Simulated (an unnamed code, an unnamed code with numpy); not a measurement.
# CsH: band edges against volume, part 2 of 2

How does the volume move the gap of CsH?

unnamed code; DFT PBEsol, scalar-relativistic, plane waves, PAW.

So far, gap on the ground-state mesh (eV): step 2 (run at the given cell) 2.15; step 3 (V/V0 1.06) 2.21; step 5 (smearing width 0.01 eV, V/V0 1.06) 2.21; step 8 (smearing width 0.01 eV, V/V0 1.03) 2.18; step 11 (smearing width 0.01 eV, V/V0 0.97) 2.11.

The database entry behind the starting cell differs from later determinations by our own check (0.1 to 0.3 % short, probably kX units), so it need not match the best structure at ambient conditions.

### Step 14. Effective masses, V/V0 0.94

The input, input.yaml:

```yaml
crystal:
  lattice:
    - [0.0, 3.1229205146, 3.1229205146]
    - [3.1229205146, 0.0, 3.1229205146]
    - [3.1229205146, 3.1229205146, 0.0]
  atoms:
    - { symbol: Cs, position: [0.0, 0.0, 0.0] }
    - { symbol: H, position: [0.5, 0.5, 0.5] }
kpoints:
  mp_grid: { grid: [8, 8, 8] }
hamiltonian:
  xc: pbesol
scf:
  occupations: { method: gaussian, width: 0.01 }
  n_extra_bands: 8
output:
  eigenvalues: true
  eigenstates:
    kpoints:
      - [0.0, 0.0, -0.5]
      - [0.0, 0.003976226, -0.496023774]
      - [0.003976226, 0.0, -0.496023774]
      - [0.003976226, 0.003976226, -0.5]
      - [0.002811616, 0.002811616, -0.494376767]
      - [-0.002811616, 0.002811616, -0.5]
      - [0.002811616, 0.005623233, -0.497188384]
      - [-0.002811616, 0.0, -0.497188384]
      [... 151 more points cut here ...]
checkpoint:
  read: start.run
  write: ck
  compress: false
  write_wavefunctions: false
  write_every: 100000
```

Command:

```console
> dft run input.yaml --threads 4 --pin off --max-ram 8192MiB --backend cpu --events-out ev --progress --plain --runs-dir out
```

Elapsed: 1.2 s, on 4 threads of Arm Neoverse V2, shared host; peak memory 0.31 GiB; 4 s of CPU time.

Principal masses from central differences at 0.008 and 0.03 1/Å; none where several bands meet, where no mass tensor could be fitted or where the gap at the point is too small for a parabola. Band extrema:

| band | point | k1 | k2 | k3 | valleys in the zone | degeneracy | E - E_VBM (eV) | direct gap there (eV) | m1 (m_e) | m2 (m_e) | m3 (m_e) | DOS mass of one valley (m_e) | conductivity mass (m_e) | non-parabolicity (1/eV) |
| --- | --- | --- | --- | --- | --- | --- | --- | --- | --- | --- | --- | --- | --- | --- |
| conduction | L | 0 | 0 | -0.5 | 4 | 1 | 2.059 | 2.059 | 0.361 | 0.488 | 0.488 | 0.441 | 0.437 | - |
| conduction | X | 0 | -0.5 | -0.5 | 3 | 1 | 2.922 | 4.281 | 0.728 | 0.728 | 1.19 | 0.857 | 0.836 | - |
| valence | L | 0 | 0 | -0.5 | 4 | 1 | 0 | 2.059 | 0.454 | 0.764 | 0.764 | 0.642 | 0.622 | - |

At V/V0 = 0.94 the gap is 2.06 eV, from L to L, against 2.11 eV (L to L) at 0.97.

### Step 15. Another volume, V/V0 0.9

The cell differs from the one that the last finished run ended in (a 4.416 → 4.353 Å, b 4.416 → 4.353 Å, c 4.416 → 4.353 Å).

The input, input.yaml:

```yaml
crystal:
  lattice:
    - [0.0, 3.0779801581, 3.0779801581]
    - [3.0779801581, 0.0, 3.0779801581]
    - [3.0779801581, 3.0779801581, 0.0]
  atoms:
    - { symbol: Cs, position: [0.0, 0.0, 0.0] }
    - { symbol: H, position: [0.5, 0.5, 0.5] }
kpoints:
  mp_grid: { grid: [8, 8, 8] }
hamiltonian:
  xc: pbesol
scf:
  occupations: { method: gaussian, width: 0.02 }
output:
  forces: true
  stress: true
  eigenvalues: true
```

The job ended after 0.42 s (4 threads; peak memory 0.31 GiB; 1.1 s of CPU time).

The run ends at a pressure of 0.52 GPa.

### Step 16. Bands over the whole zone, band mesh 14×14×14, V/V0 0.9

input.yaml, the sections that differ from step 15:

```yaml
kpoints:
  mp_grid: { grid: [8, 8, 8] }
  band_path:
    path:
      - [[0.0, 0.0, 0.0], [0.5, 0.0, 0.5], [0.625, 0.25, 0.625]]
      - [[0.375, 0.375, 0.75], [0.0, 0.0, 0.0], [0.5, 0.5, 0.5], [0.5, 0.25, 0.75], [0.5, 0.0, 0.5]]
    npoints: 8
scf:
  occupations: { method: gaussian, width: 0.01 }
  n_extra_bands: 8
output:
  eigenvalues: true
  boltztrap: { nscf_kmesh: [14, 14, 14] }
checkpoint:
  read: start.run
  write: ck
  compress: false
  write_wavefunctions: false
  write_every: 100000
# crystal, hamiltonian: as in step 15
```

Wall time 0.99 s (4 threads); peak memory 0.29 GiB.

Electronic bands along the path, in eV, zero at the Fermi level of the run; v1 is the highest filled band, c1 the lowest empty one:

| point | v1 | c1 | c2 | c3 | c4 |
| --- | --- | --- | --- | --- | --- |
| Γ | -3.01 | 4.11 | 4.11 | 4.11 | 5.19 |
| halfway | -2.17 | 2.63 | 3.29 | 5.06 | 5.06 |
| X | -2.50 | 1.82 | 4.90 | 7.34 | 7.34 |
| halfway | -2.35 | 1.98 | 4.57 | 6.27 | 6.33 |
| U | -2.00 | 2.24 | 3.93 | 5.29 | 5.83 |
| jump to K | -2.00 | 2.24 | 3.93 | 5.29 | 5.83 |
| halfway | -1.80 | 2.51 | 3.01 | 4.41 | 4.98 |
| Γ | -3.01 | 4.11 | 4.11 | 4.11 | 5.19 |
| halfway | -2.04 | 2.45 | 4.14 | 4.14 | 4.95 |
| L | -0.99 | 0.99 | 3.61 | 3.61 | 6.32 |
| halfway | -1.52 | 1.87 | 3.44 | 4.31 | 6.54 |
| W | -1.94 | 3.10 | 3.10 | 4.14 | 7.76 |
| halfway | -2.24 | 2.17 | 4.26 | 5.16 | 7.56 |
| X | -2.50 | 1.82 | 4.90 | 7.34 | 7.34 |

The path shows a direct gap of 1.99 eV (valence top at L, conduction bottom at L).

### Step 17. Effective masses, V/V0 0.9

input.yaml, the sections that differ from step 16:

```yaml
kpoints:
  mp_grid: { grid: [8, 8, 8] }
output:
  eigenvalues: true
  eigenstates:
    kpoints:
      - [0.0, 0.0, -0.5]
      - [0.0, 0.003919006, -0.496080994]
      - [0.003919006, 0.0, -0.496080994]
      - [0.003919006, 0.003919006, -0.5]
      - [0.002771156, 0.002771156, -0.494457688]
      - [-0.002771156, 0.002771156, -0.5]
      - [0.002771156, 0.005542312, -0.497228844]
      - [-0.002771156, 0.0, -0.497228844]
      [... 151 more points cut here ...]
# crystal, hamiltonian, scf, checkpoint: as in step 16
```

Elapsed: 1 s, on 4 threads; peak memory 0.31 GiB.

At V/V0 = 0.9 the gap is 1.99 eV, from L to L, against 2.06 eV (L to L) at 0.94.

### Step 18. Another volume, V/V0 0.85

The cell differs from the one that the last finished run ended in (a 4.353 → 4.271 Å, b 4.353 → 4.271 Å, c 4.353 → 4.271 Å).

The input, input.yaml:

```yaml
crystal:
  lattice:
    - [0.0, 3.0198911401, 3.0198911401]
    - [3.0198911401, 0.0, 3.0198911401]
    - [3.0198911401, 3.0198911401, 0.0]
  atoms:
    - { symbol: Cs, position: [0.0, 0.0, 0.0] }
    - { symbol: H, position: [0.5, 0.5, 0.5] }
kpoints:
  mp_grid: { grid: [8, 8, 8] }
hamiltonian:
  xc: pbesol
scf:
  occupations: { method: gaussian, width: 0.02 }
output:
  forces: true
  stress: true
  eigenvalues: true
```

Elapsed: 0.42 s, on 4 threads; peak memory 0.3 GiB.

The run ends at a pressure of 1.28 GPa.

### Step 19. Bands over the whole zone, band mesh 14×14×14, V/V0 0.85

input.yaml, the sections that differ from step 18:

```yaml
kpoints:
  mp_grid: { grid: [8, 8, 8] }
  band_path:
    path:
      - [[0.0, 0.0, 0.0], [0.5, 0.0, 0.5], [0.625, 0.25, 0.625]]
      - [[0.375, 0.375, 0.75], [0.0, 0.0, 0.0], [0.5, 0.5, 0.5], [0.5, 0.25, 0.75], [0.5, 0.0, 0.5]]
    npoints: 8
scf:
  occupations: { method: gaussian, width: 0.01 }
  n_extra_bands: 8
output:
  eigenvalues: true
  boltztrap: { nscf_kmesh: [14, 14, 14] }
checkpoint:
  read: start.run
  write: ck
  compress: false
  write_wavefunctions: false
  write_every: 100000
# crystal, hamiltonian: as in step 18
```

Wall time 0.98 s (4 threads); peak memory 0.29 GiB; 3.1 s of CPU time.

Electronic bands along the path, in eV, zero at the Fermi level of the run; v1 is the highest filled band, c1 the lowest empty one:

| point | v1 | c1 | c2 | c3 | c4 |
| --- | --- | --- | --- | --- | --- |
| Γ | -3.09 | 4.13 | 4.13 | 4.13 | 5.44 |
| halfway | -2.20 | 2.56 | 3.38 | 5.15 | 5.15 |
| X | -2.65 | 1.71 | 5.19 | 7.56 | 7.56 |
| halfway | -2.48 | 1.90 | 4.81 | 6.44 | 6.55 |
| U | -2.10 | 2.21 | 4.09 | 5.40 | 5.99 |
| jump to K | -2.10 | 2.21 | 4.09 | 5.40 | 5.99 |
| halfway | -1.79 | 2.52 | 3.01 | 4.45 | 5.04 |
| Γ | -3.09 | 4.13 | 4.13 | 4.13 | 5.44 |
| halfway | -2.05 | 2.44 | 4.16 | 4.16 | 5.09 |
| L | -0.94 | 0.94 | 3.61 | 3.61 | 6.50 |
| halfway | -1.54 | 1.87 | 3.50 | 4.36 | 6.71 |
| W | -2.02 | 3.15 | 3.15 | 4.21 | 8.06 |
| halfway | -2.35 | 2.11 | 4.46 | 5.29 | 7.79 |
| X | -2.65 | 1.71 | 5.19 | 7.56 | 7.56 |

On this path the gap is direct, 1.89 eV, with the valence top at L and the conduction bottom at L.

### Step 20. Effective masses, V/V0 0.85

input.yaml, the sections that differ from step 19:

```yaml
kpoints:
  mp_grid: { grid: [8, 8, 8] }
output:
  eigenvalues: true
  eigenstates:
    kpoints:
      - [0.0, 0.0, -0.5]
      - [0.0, 0.003845045, -0.496154955]
      - [0.003845045, 0.0, -0.496154955]
      - [0.003845045, 0.003845045, -0.5]
      - [0.002718857, 0.002718857, -0.494562285]
      - [-0.002718857, 0.002718857, -0.5]
      - [0.002718857, 0.005437715, -0.497281143]
      - [-0.002718857, 0.0, -0.497281143]
      [... 151 more points cut here ...]
# crystal, hamiltonian, scf, checkpoint: as in step 19
```

Wall time 1 s (4 threads); peak memory 0.31 GiB; 3.4 s of CPU time.

Principal masses from central differences at 0.008 and 0.03 1/Å; none where several bands meet, where no mass tensor could be fitted or where the gap at the point is too small for a parabola. Band extrema:

| band | point | k1 | k2 | k3 | valleys in the zone | degeneracy | E - E_VBM (eV) | direct gap there (eV) | m1 (m_e) | m2 (m_e) | m3 (m_e) | DOS mass of one valley (m_e) | conductivity mass (m_e) | non-parabolicity (1/eV) |
| --- | --- | --- | --- | --- | --- | --- | --- | --- | --- | --- | --- | --- | --- | --- |
| conduction | L | 0 | 0 | -0.5 | 4 | 1 | 1.886 | 1.886 | 0.35 | 0.457 | 0.457 | 0.418 | 0.415 | - |
| conduction | X | 0 | -0.5 | -0.5 | 3 | 1 | 2.652 | 4.355 | 0.63 | 0.63 | 1.18 | 0.777 | 0.746 | - |
| valence | L | 0 | 0 | -0.5 | 4 | 1 | 0 | 1.886 | 0.435 | 0.602 | 0.602 | 0.54 | 0.534 | - |

At V/V0 = 0.85 the gap is 1.89 eV, from L to L, against 1.99 eV (L to L) at 0.9.

### Step 21. The series

This step: DFT PBEsol, scalar-relativistic, plane waves, PAW (unnamed code with numpy post-processing).

Series, by row:

| V/V0 | pressure (GPa) | gap (eV) | VBM | CBM | electron conductivity mass (m_e) | hole conductivity mass (m_e) |
| --- | --- | --- | --- | --- | --- | --- |
| 1.06 | -0.94 | 2.214 | L | L | 0.461 | 0.735 |
| 1.03 | -0.75 | 2.183 | L | L | 0.455 | 0.706 |
| 0.97 | -0.26 | 2.106 | L | L | 0.443 | 0.649 |
| 0.94 | 0.04 | 2.059 | L | L | 0.437 | 0.622 |
| 0.9 | 0.52 | 1.99 | L | L | 0.427 | 0.58 |
| 0.85 | 1.28 | 1.886 | L | L | 0.415 | 0.534 |

Table of gap by pressure:

| pressure (GPa) | gap (eV) |
| --- | --- |
| -0.940 | 2.21 |
| -0.750 | 2.18 |
| -0.260 | 2.11 |
| 0.040 | 2.06 |
| 0.520 | 1.99 |
| 1.280 | 1.89 |

### Step 22. Summary of results

```json
{
 "V/V0, first and last": "1.06 and 0.85",
 "pressure (GPa), first and last": "-0.94 and 1.28",
 "gap (eV), first and last": "2.214 and 1.886",
 "electron conductivity mass (m_e), first and last": "0.461 and 0.415",
 "hole conductivity mass (m_e), first and last": "0.735 and 0.534"
}
```

In words: A parabola through the 4 points from -0.8 to 0.5 GPa with the conduction minimum at L gives a gap of 2.07 eV and a slope of -150 meV/GPa at zero pressure. The gap narrows with pressure over the whole range. A real crystal may change phase within this range. Semilocal functionals usually give gaps that are too small, and light masses that are too light along with them. Spin–orbit coupling is left out, which can shift and split bands of the heavier elements.

[Launcher and loader lines and one remark on files are left out of these logs.]

[Logs are printed without paths, hosts, clocks, repeated set-up lines and the standing remarks that a program may print on its own settings, such as how far it seeks lower states.]

[Hosts, paths, dates, database ids (printed as entryN), source tags and the programs' standing remarks are cut or masked in the printed files.]
